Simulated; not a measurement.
Records of electronic-structure calculations.

```json
{"subject": "RbMgCl3 (P6_3/mmc) as a reference phase", "lattice_ang": [[7.0513, -0.0, 0.0], [-3.5257, 6.1066, -0.0], [0.0, 0.0, 11.8103]], "atoms": [["Rb", 1.0, 1.0, 0.0], ["Rb", 1.0, 1.0, 0.5], ["Rb", 0.3333, 0.6667, 0.75], ["Rb", 0.6667, 0.3333, 0.25], ["Mg", 0.3333, 0.6667, 0.1186], ["Mg", 0.6667, 0.3333, 0.6186], ["Mg", 0.6667, 0.3333, 0.8814], ["Mg", 0.3333, 0.6667, 0.3814], ["Cl", 0.5, 1.0, 0.0], ["Cl", 0.5, 0.5, 0.5], ["Cl", 1.0, 0.5, 0.5], ["Cl", 1.0, 0.5, 0.0], ["Cl", 0.5, 0.5, 0.0], ["Cl", 0.5, 1.0, 0.5], ["Cl", 0.1734, 0.3467, 0.25], ["Cl", 0.8266, 0.1734, 0.75], ["Cl", 0.3467, 0.1734, 0.75], ["Cl", 0.6533, 0.8266, 0.25], ["Cl", 0.1734, 0.8266, 0.25], ["Cl", 0.8266, 0.6533, 0.75]], "method": "plane-wave PAW DFT, PBEsol; relaxation of a reference phase for chemical potentials; PAW set soft_1", "program": "unnamed code", "settings": "cutoff 420 eV, 5×5×3 k-mesh, smearing width 0.01 eV, PAW set soft 1", "cost": "1 run, 30 s in all on 4 threads of Arm Neoverse V2, shared host (the runs of this entry)", "results": {"formation_energy_from_rb_bcc_mg_hcp_and_cl_cl2_molecule": "-1.994 eV/atom", "volume_per_atom_start_and_end": "25.88 and 25.43 Å³", "cell_vectors_at_the_end_lengths": "7.051, 7.051, 11.810 Å"}}
```

[Logs are printed without paths, hosts, clocks, repeated set-up lines and the standing remarks that a program may print on its own settings, such as how far it seeks lower states.]

[Hosts, paths, dates, database ids (printed as entryN), source tags and the programs' standing remarks are cut or masked in the printed files.]
